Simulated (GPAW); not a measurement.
LiBr (Fm-3m), treated twice.

```
Li Br
1.0
     0.00000    2.75065    2.75065
     2.75065    0.00000    2.75065
     2.75065    2.75065    0.00000
Li Br
1 1
Direct
  0.00000 0.00000 0.00000
  0.50000 0.50000 0.50000
```

The cell and positions come from the Crystallography Open Database and are kept as given unless a step says otherwise.

The first (GPAW, G0W0 on PBE, PAW, 4×4×4 mesh, 173 bands, screening to 150 eV, Godby-Needs plasmon pole) moved the gap on the mesh from 4.94 eV to 7.16 eV.

What gap does the second give (GPAW, one-shot PBE0 on PBE, PAW, 4×4×4 mesh, static)?

6.84 eV, that is −0.32 eV from the first. A hybrid holds a fixed share of exchange, and no screening is computed.

The 4×4×4 mesh is coarse for this cell, which bears on the long-range parts of exchange and screening.

Measured cost of this study's runs, whether or not they are used above (GPAW, LiBr, 2 atoms, cutoff 600 eV), all on 4 MPI ranks of Arm Neoverse V1, shared host:

| run | level | k-mesh | bands | screening cutoff | frequencies | wall time |
| --- | --- | --- | --- | --- | --- | --- |
| SCF | PBE | 8×8×8 | – | – | – | 5.6 s |
| states at fixed density | PBE | 4×4×4 | 383 | – | – | 10 s |
| G0W0 | PBE | 4×4×4 | 173 | 150 eV | plasmon pole | 31 s |
| hybrid levels | PBE0 on PBE | 4×4×4 | – | – | – | 3.3 s |

Each time is that of one step. Some steps read the files of earlier runs, which need not all be listed here.

[Paths, hosts, dates, memory and timing lines, banners, echoed tables and standing remarks are left out of the program output.]

[Logs are printed without paths, hosts, clocks, repeated set-up lines and the standing remarks that a program may print on its own settings, such as how far it seeks lower states.]

[Runs of the session that timed out or met a known fault of the program may be left out.]

[Hosts, paths, dates, database ids (printed as entryN), source tags and the programs' standing remarks are cut or masked in the printed files.]
